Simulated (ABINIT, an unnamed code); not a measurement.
**Cs2GeF6 (Fm-3m): one start, several treatments of the self-energy**

How much does the gap of Cs2GeF6 (Fm-3m) depend on the approximation to the self-energy?

Program: ABINIT 10.8.3. Level of theory: LDA and many-body steps on it, plane waves. Results are calculated unless marked as measured.

The database entry behind the starting cell is an old determination (1927), so it need not match the best structure at ambient conditions.

## Step 1: Starting point

It takes space group Fm-3m (No. 225, cubic). The conventional cell has a = 8.990 Å, b = 8.990 Å, c = 8.990 Å, α = 90.00°, β = 90.00°, γ = 90.00°. Nearest to Cs lie 12 F at 3.21 Å. Nearest to Ge lie 6 F at 1.80 Å. Nearest to F lie 1 Ge at 1.80 Å and 4 Cs at 3.21 Å. Farther neighbours and most contacts between anions are not listed.

The cell and positions come from the Crystallography Open Database and are kept as given unless a step says otherwise. Spin-orbit coupling is left out unless a step names it.

## Step 2: Empty states on the mesh, 2×2×2 mesh, 325 bands

This step: ABINIT 10.8.3; DFT, LDA, plane waves, norm-conserving pseudopotentials.

The sums over transitions need many empty states on a uniform mesh; this step solves for them.

run.abi

```
acell 3*1.0 Angstrom
rprim 
  0.000000000000 4.495000000000 4.495000000000
  4.495000000000 0.000000000000 4.495000000000
  4.495000000000 4.495000000000 0.000000000000
ntypat 3
znucl 55 32 9
natom 9
typat 1 1 2 3 3 3 3 3 3
xred 
  0.250000000000 0.250000000000 0.250000000000
  0.750000000000 0.750000000000 0.750000000000
  0.000000000000 0.000000000000 0.000000000000
  0.800000000000 0.200000000000 0.200000000000
  0.200000000000 0.800000000000 0.200000000000
  0.200000000000 0.800000000000 0.800000000000
  0.800000000000 0.200000000000 0.800000000000
  0.200000000000 0.200000000000 0.800000000000
  0.800000000000 0.800000000000 0.200000000000
pp_dirpath "pseudos"
pseudos "Cs.upf, Ge.upf, F.upf"
ecut 56
ngkpt 2 2 2
nshiftk 1
shiftk 0 0 0
kptopt 1
chksymbreak 0
iscf -2
irdden 1
istwfk *1
nband 325
nbdbuf 28
tolwfr 1e-09
nstep 60
prtvol 0
indata_prefix "in"
outdata_prefix "out"
tmpdata_prefix "tmp"
```

Started as:

```
$ OMP_NUM_THREADS=2 mpirun -n 3 abinit run.abi > log
```

Numbers of over 12 decimals in the logs are rounded to 6 here.

What it wrote:

```text
.Version 10.8.3 of ABINIT. v10.8.2 released Aug 2026.

 Symmetries : space group Fm -3 m (#225); Bravais cF (face-center cubic)
[... echo of the input left out ...]
== DATASET  1 ==================================================================
-   mpi_nproc: 3, omp_nthreads: 2 (-1 if OMP is not activated)

--- !DatasetInfo
iteration_state: {dtset: 1, }
dimensions: {natom: 9, nkpt: 3, mband: 325, nsppol: 1, nspinor: 1, nspden: 1, mpw: 24628, }
cutoff_energies: {ecut:  56.0, pawecutdg:  -1.0, }
[...]
2.55269    2.58636    2.58637    2.58637    2.59586    2.59586    2.59586    2.59849
   2.59971    2.59972    2.59972    2.61604    2.61605    2.61606    2.62852    2.62855
   2.62860    2.63101    2.63106    2.66983    2.67110
 prteigrs : prtvol=0 or 1, do not print more k-points.

== END DATASET(S) ==============================================================
================================================================================

 -outvars: echo values of variables after computation  --------
            nband         325
             nkpt           3
          spgroup         225
 [... the other variables as echoed above ...]

 Calculation completed.
```

It took 8.5 min on 3 MPI ranks of Intel Xeon Platinum 8375C at 2.90GHz (Ice Lake), shared host; peak memory 0.94 GiB; 41 min of CPU time.

Numbers from this step:

```
gap                                                           : 6.312 eV
k of the valence top                                          : 0, 0, 0
k of the conduction bottom                                    : 0, 0, 0
least direct gap                                              : 6.312 eV
k points computed                                             : 3
lowest point of the top converged band, above the valence top : 69.5931 eV
```

On this mesh the gap is 6.312 eV.

The density comes from a self-consistent run that is not shown.

## Step 3: Screening, 2×2×2 mesh, 145 bands, screening to 141.5 eV

The RPA dielectric matrix is built and inverted for each q.

This step: RPA screening on LDA, plane waves, norm-conserving pseudopotentials.

Edit run.abi of step 2 so:

```diff
@@ -27,10 +27,11 @@
 chksymbreak 0
-iscf -2
-irdden 1
 istwfk *1
-nband 325
-nbdbuf 28
-tolwfr 1e-09
-nstep 60
-prtvol 0
+occopt 1
+irdwfk 1
+optdriver 3
+nband 145
+ecuteps 5.2
+inclvkb 2
+awtr 1
+symchi 1
 indata_prefix "in"
```

Started as:

```
$ OMP_NUM_THREADS=1 mpirun -n 8 abinit run.abi > log
```

What it wrote:

```text
.Version 10.8.3 of ABINIT. v10.8.2 released Aug 2026.

 Symmetries : space group Fm -3 m (#225); Bravais cF (face-center cubic)
[... echo of the input left out ...]
== DATASET  1 ==================================================================
-   mpi_nproc: 8, omp_nthreads: 1 (-1 if OMP is not activated)

--- !DatasetInfo
iteration_state: {dtset: 1, }
dimensions: {natom: 9, nkpt: 3, mband: 145, nsppol: 1, nspinor: 1, nspden: 1, mpw: 24628, }
cutoff_energies: {ecut:  56.0, pawecutdg:  -1.0, }
electrons: {nelect:   8.20000000E+01, charge:   0.00000000E+00, occopt:   1.00000000E+00, tsmear:   1.00000000E-02, }

 SCREENING: Calculation of the susceptibility and dielectric matrices

 Based on a program developped by R.W. Godby, V. Olevano, G. Onida, and L. Reining.
 Incorporated in ABINIT by V. Olevano, G.-M. Rignanese, and M. Torrent.
.Using double precision arithmetic ; gwpc =  8

[... cell and pseudopotentials left out ...]
--------------------------------------------------------------------------------

 ==== K-mesh for the wavefunctions ====
 Number of points in the irreducible wedge :     3
[... list of points left out ...]
 Together with 48 symmetry operations and time-reversal symmetry
 yields     8 points in the full Brillouin Zone.

 ==== Q-mesh for the screening function ====
 Number of points in the irreducible wedge :     3
[... list of points left out ...]
 Together with 48 symmetry operations and time-reversal symmetry
 yields     8 points in the full Brillouin Zone.

 setmesh: FFT mesh size selected  =    54x   54x   54
          total number of points  =       157464

 vcoul_init : cutoff-mode = AUXILIARY_FUNCTION
 q-points for optical limit:   1
     1)      0.000010    0.000020    0.000030

- screening: taking advantage of time-reversal symmetry
- Maximum band index for partially occupied states nbvw = 41
- Remaining bands to be divided among processors   nbcw = 104
- Number of bands treated by each node ~13

 Number of electrons calculated from density =   82.0000; Expected =   82.0000
 average of density, n =  0.066896
 r_s =    1.5282
 omega_plasma =   24.9491 [eV]

 calculating chi0 at frequencies [eV] :
  1    0.000000E+00    0.000000E+00
  2    0.000000E+00    2.494909E+01

--------------------------------------------------------------------------------
  q-point number  1        q = ( 0.000000, 0.000000, 0.000000) [r.l.u.]
--------------------------------------------------------------------------------
[... chi0 elements left out ...]
 For q-point:  0.000010 0.000020 0.000030
  dielectric constant =   2.0121
  dielectric constant without local fields =   2.2979

  Average fulfillment of the sum rule on Im[epsilon] for q-point    1 :     33.15  [%]
[... wings left out ...]
  q-point number  2        q = ( 0.500000, 0.000000, 0.000000) [r.l.u.]
--------------------------------------------------------------------------------
[... chi0 elements left out ...]
  Average fulfillment of the sum rule on Im[epsilon] for q-point    2 :     37.98  [%]

 [... 1 further q-points ...]
```

The job ended after 1.8 min (8 MPI ranks; peak memory 8.6 GiB).

This step gave:

```yaml
eps_infinity_with_local_fields_on_this_mesh_along_the_program_s_q_direction: 2.012
the_same_without_local_fields: 2.298
plasma_frequency: 24.95 eV
plane_waves_in_the_screening_matrix: 725
```

Local fields lower ε∞ by 12 %. On a Γ-centred mesh this coarse the value itself is usually too large, while a short band sum pulls it down.

## Step 4: G0W0, Godby-Needs plasmon pole

The self-energy is evaluated for the states that the input lists, and the levels follow from it, in one-shot runs by the linearised quasiparticle equation.

This step: G0W0 on LDA, plane waves, norm-conserving pseudopotentials.

Edit run.abi of step 3 so:

```diff
@@ -30,8 +30,15 @@
 irdwfk 1
-optdriver 3
+optdriver 4
 nband 145
+gwcalctyp 0
+ecutsigx 56
+symsigma 1
+nkptgw 1
+kptgw 
+  0.0000000000 0.0000000000 0.0000000000
+bdgw 
+  39 44
 ecuteps 5.2
-inclvkb 2
-awtr 1
-symchi 1
+irdscr 1
+ppmodel 1
 indata_prefix "in"
```

What it wrote:

```text
.Version 10.8.3 of ABINIT. v10.8.2 released Aug 2026.

 Symmetries : space group Fm -3 m (#225); Bravais cF (face-center cubic)
[... echo of the input left out ...]
== DATASET  1 ==================================================================
-   mpi_nproc: 8, omp_nthreads: 1 (-1 if OMP is not activated)

--- !DatasetInfo
iteration_state: {dtset: 1, }
dimensions: {natom: 9, nkpt: 3, mband: 145, nsppol: 1, nspinor: 1, nspden: 1, mpw: 24628, }
cutoff_energies: {ecut:  56.0, pawecutdg:  -1.0, }
electrons: {nelect:   8.20000000E+01, charge:   0.00000000E+00, occopt:   1.00000000E+00, tsmear:   1.00000000E-02, }

 SIGMA: Calculation of the GW corrections

 Based on a program developped by R.W. Godby, V. Olevano, G. Onida, and L. Reining.
 Incorporated in ABINIT by V. Olevano, G.-M. Rignanese, and M. Torrent.
.Using double precision arithmetic ; gwpc =  8

[... cell and pseudopotentials left out ...]
--------------------------------------------------------------------------------

 ==== K-mesh for the wavefunctions ====
 Number of points in the irreducible wedge :     3
[... list of points left out ...]
 Together with 48 symmetry operations and time-reversal symmetry
 yields     8 points in the full Brillouin Zone.

 ==== Q-mesh for screening function ====
 Number of points in the irreducible wedge :     3
[... list of points left out ...]
 Together with 48 symmetry operations and time-reversal symmetry
 yields     8 points in the full Brillouin Zone.

 vcoul_init : cutoff-mode = AUXILIARY_FUNCTION
 q-points for optical limit:   1
     1)      0.000010    0.000020    0.000030
 setmesh: FFT mesh size selected  =    81x   81x   81
          total number of points  =       531441

 Number of electrons calculated from density =   82.0000; Expected =   82.0000
 average of density, n =  0.066896
 r_s =    1.5282
 omega_plasma =   24.9491 [eV]

 === KS Band Gaps ===
  >>>> For spin  1
   Minimum direct gap =   6.3124 [eV], located at k-point      :   0.0000  0.0000  0.0000
   Fundamental gap    =   6.3124 [eV], Top of valence bands at :   0.0000  0.0000  0.0000
                                       Bottom of conduction at :   0.0000  0.0000  0.0000
 SIGMA fundamental parameters:
 PLASMON POLE MODEL  1
 number of plane-waves for SigmaX                24357
 number of plane-waves for SigmaC and W            725
 number of plane-waves for wavefunctions         24357
 number of bands                                   145
 number of independent spin polarizations            1
 number of spinorial components                      1
 number of k-points in IBZ                           3
 number of q-points in IBZ                           3
 number of symmetry operations                      48
 number of k-points in BZ                            8
 number of q-points in BZ                            8
 number of frequencies for dSigma/dE                 9
 frequency step for dSigma/dE [eV]                0.25
 number of omega for Sigma on real axis              0
 max omega for Sigma on real axis  [eV]           0.00
 zcut for avoiding poles [eV]                     0.10

 EPSILON^-1 parameters (SCR file):
 dimension of the eps^-1 matrix on file            725
 dimension of the eps^-1 matrix used               725
 number of plane-waves for wavefunctions         24357
 number of bands                                   145
 number of q-points in IBZ                           3
 number of frequencies                               2
 number of real frequencies                          1
 number of imag frequencies                          1

 matrix elements of self-energy operator (all in [eV])

 Perturbative Calculation

--- !SelfEnergy_ee
iteration_state: {dtset: 1, }
kpoint     : [   0.000,    0.000,    0.000, ]
spin       : 1
KS_gap     :    6.312
QP_gap     :   10.511
Delta_QP_KS:    4.199
data: !SigmaeeData |
     Band     E0 <VxcDFT>   SigX SigC(E0)      Z dSigC/dE  Sig(E)    E-E0       E
       39  -1.490 -22.553 -30.168   5.391   0.805  -0.241 -24.344  -1.791  -3.281
       40  -1.490 -22.553 -30.168   5.391   0.805  -0.241 -24.344  -1.791  -3.281
       41  -1.490 -22.553 -30.168   5.391   0.805  -0.241 -24.344  -1.791  -3.281
       42   4.822 -12.263  -7.488  -2.063   0.888  -0.126  -9.855   2.408   7.230
       43   7.199  -8.399  -3.707  -2.360   0.895  -0.118  -6.313   2.087   9.286
       44   7.199  -8.399  -3.707  -2.360   0.895  -0.118  -6.313   2.087   9.286

== END DATASET(S) ==============================================================
================================================================================

 -outvars: echo values of variables after computation  --------
           etotal      0.0000000000E+00
            nband         145
             nkpt           3
          spgroup         225
 [... the other variables as echoed above ...]

 Calculation completed.
```

Wall time 21 s (8 MPI ranks); peak memory 4.9 GiB.

This step gave:

* G0W0 gap on the points computed: 10.51 eV
* starting gap on the mesh: 6.312 eV
* k of the valence top: 0, 0, 0
* k of the conduction bottom: 0, 0, 0
* Z at the valence top: 0.805
* Z at the conduction bottom: 0.888
* least direct G0W0 gap on the computed points: 10.51 eV

The gap on the mesh goes from 6.31 eV to 10.51 eV, a correction of +4.20 eV.

## Step 5: G0W0, Engel-Farid plasmon pole

Edit run.abi of step 4 so:

```diff
@@ -42,3 +42,3 @@
 irdscr 1
-ppmodel 1
+ppmodel 4
 indata_prefix "in"
```

What it wrote:

```text
.Version 10.8.3 of ABINIT. v10.8.2 released Aug 2026.

 Symmetries : space group Fm -3 m (#225); Bravais cF (face-center cubic)
[... echo of the input left out ...]
== DATASET  1 ==================================================================
-   mpi_nproc: 8, omp_nthreads: 1 (-1 if OMP is not activated)

--- !DatasetInfo
iteration_state: {dtset: 1, }
dimensions: {natom: 9, nkpt: 3, mband: 145, nsppol: 1, nspinor: 1, nspden: 1, mpw: 24628, }
cutoff_energies: {ecut:  56.0, pawecutdg:  -1.0, }
electrons: {nelect:   8.20000000E+01, charge:   0.00000000E+00, occopt:   1.00000000E+00, tsmear:   1.00000000E-02, }

 SIGMA: Calculation of the GW corrections

 Based on a program developped by R.W. Godby, V. Olevano, G. Onida, and L. Reining.
 Incorporated in ABINIT by V. Olevano, G.-M. Rignanese, and M. Torrent.
.Using double precision arithmetic ; gwpc =  8

[... cell and pseudopotentials left out ...]
--------------------------------------------------------------------------------

 ==== K-mesh for the wavefunctions ====
 Number of points in the irreducible wedge :     3
[... list of points left out ...]
 Together with 48 symmetry operations and time-reversal symmetry
 yields     8 points in the full Brillouin Zone.

 ==== Q-mesh for screening function ====
 Number of points in the irreducible wedge :     3
[... list of points left out ...]
 Together with 48 symmetry operations and time-reversal symmetry
 yields     8 points in the full Brillouin Zone.

 vcoul_init : cutoff-mode = AUXILIARY_FUNCTION
 q-points for optical limit:   1
     1)      0.000010    0.000020    0.000030
 setmesh: FFT mesh size selected  =    81x   81x   81
          total number of points  =       531441

 Number of electrons calculated from density =   82.0000; Expected =   82.0000
[...]
number of k-points in BZ                            8
 number of q-points in BZ                            8
 number of frequencies for dSigma/dE                 9
 frequency step for dSigma/dE [eV]                0.25
 number of omega for Sigma on real axis              0
 max omega for Sigma on real axis  [eV]           0.00
 zcut for avoiding poles [eV]                     0.10

 EPSILON^-1 parameters (SCR file):
 dimension of the eps^-1 matrix on file            725
 dimension of the eps^-1 matrix used               725
 number of plane-waves for wavefunctions         24357
 number of bands                                   145
 number of q-points in IBZ                           3
 number of frequencies                               2
 number of real frequencies                          1
 number of imag frequencies                          1

 matrix elements of self-energy operator (all in [eV])

 Perturbative Calculation

--- !SelfEnergy_ee
iteration_state: {dtset: 1, }
kpoint     : [   0.000,    0.000,    0.000, ]
spin       : 1
KS_gap     :    6.312
QP_gap     :   10.531
Delta_QP_KS:    4.218
data: !SigmaeeData |
     Band     E0 <VxcDFT>   SigX SigC(E0)      Z dSigC/dE  Sig(E)    E-E0       E
       39  -1.490 -22.553 -30.168   5.438   0.828  -0.208 -24.355  -1.802  -3.292
       40  -1.490 -22.553 -30.168   5.438   0.828  -0.208 -24.355  -1.802  -3.292
       41  -1.490 -22.553 -30.168   5.438   0.828  -0.208 -24.355  -1.802  -3.292
       42   4.822 -12.263  -7.488  -2.086   0.899  -0.113  -9.846   2.417   7.239
       43   7.199  -8.399  -3.707  -2.399   0.902  -0.109  -6.331   2.069   9.268
       44   7.199  -8.399  -3.707  -2.399   0.902  -0.109  -6.331   2.069   9.268

== END DATASET(S) ==============================================================
================================================================================

 -outvars: echo values of variables after computation  --------
           etotal      0.0000000000E+00
            nband         145
             nkpt           3
          spgroup         225
 [... the other variables as echoed above ...]

 Calculation completed.
```

It took 34 s on 8 MPI ranks; peak memory 5.3 GiB.

This step gave:

| Property | Result |
| --- | --- |
| G0W0 gap on the points computed | 10.53 eV |
| starting gap on the mesh | 6.312 eV |
| k of the valence top | 0, 0, 0 |
| k of the conduction bottom | 0, 0, 0 |
| Z at the valence top | 0.828 |
| Z at the conduction bottom | 0.899 |
| least direct G0W0 gap on the computed points | 10.53 eV |

Against G0W0 in ABINIT (2×2×2 mesh, 145 bands, screening to 141.5 eV, Godby-Needs plasmon pole), the gap moves by +0.020 eV.

## Step 6: G0W0, Hybertsen-Louie plasmon pole

Edit run.abi of step 5 so:

```diff
@@ -42,3 +42,3 @@
 irdscr 1
-ppmodel 4
+ppmodel 2
 indata_prefix "in"
```

What it wrote:

```text
.Version 10.8.3 of ABINIT. v10.8.2 released Aug 2026.

 Symmetries : space group Fm -3 m (#225); Bravais cF (face-center cubic)
[... echo of the input left out ...]
== DATASET  1 ==================================================================
-   mpi_nproc: 8, omp_nthreads: 1 (-1 if OMP is not activated)

--- !DatasetInfo
iteration_state: {dtset: 1, }
dimensions: {natom: 9, nkpt: 3, mband: 145, nsppol: 1, nspinor: 1, nspden: 1, mpw: 24628, }
cutoff_energies: {ecut:  56.0, pawecutdg:  -1.0, }
[...]
42   4.822 -12.263  -7.488  -2.456   0.922  -0.085 -10.126   2.137   6.960
       43   7.199  -8.399  -3.707  -2.392   0.931  -0.074  -6.257   2.142   9.342
       44   7.199  -8.399  -3.707  -2.392   0.931  -0.074  -6.257   2.142   9.342

== END DATASET(S) ==============================================================
================================================================================

 -outvars: echo values of variables after computation  --------
           etotal      0.0000000000E+00
            nband         145
             nkpt           3
          spgroup         225
 [... the other variables as echoed above ...]

 Calculation completed.
```

Run time: 21 s. Hardware: 8 MPI ranks; peak memory 5 GiB.

This step gave:

| Quantity | Value |
| --- | --- |
| G0W0 gap on the points computed | 10.92 eV |
| starting gap on the mesh | 6.312 eV |
| k of the valence top | 0, 0, 0 |
| k of the conduction bottom | 0, 0, 0 |
| least direct G0W0 gap on the computed points | 10.92 eV |

Against G0W0 in ABINIT (2×2×2 mesh, 145 bands, screening to 141.5 eV, Godby-Needs plasmon pole), the gap moves by +0.407 eV.

(Continued in part 2 of 2.)

[Paths, hosts, dates, memory and timing lines, banners, echoed tables and standing remarks are left out of the program output.]

[Logs are printed without paths, hosts, clocks, repeated set-up lines and the standing remarks that a program may print on its own settings, such as how far it seeks lower states.]

[Runs of the session that timed out or met a known fault of the program may be left out.]

[Hosts, paths, dates, database ids (printed as entryN), source tags and the programs' standing remarks are cut or masked in the printed files.]

[G0W0 gaps are taken among the corrected bands and points alone; a level outside them can change the order at an edge.]

[Where the unnamed code stands beside ABINIT at settings called matched, ABINIT's density can come from a denser mesh and the files from another edition; pairs whose starting gaps differed by over 0.03 eV were left out, so agreement reads better than it is.]
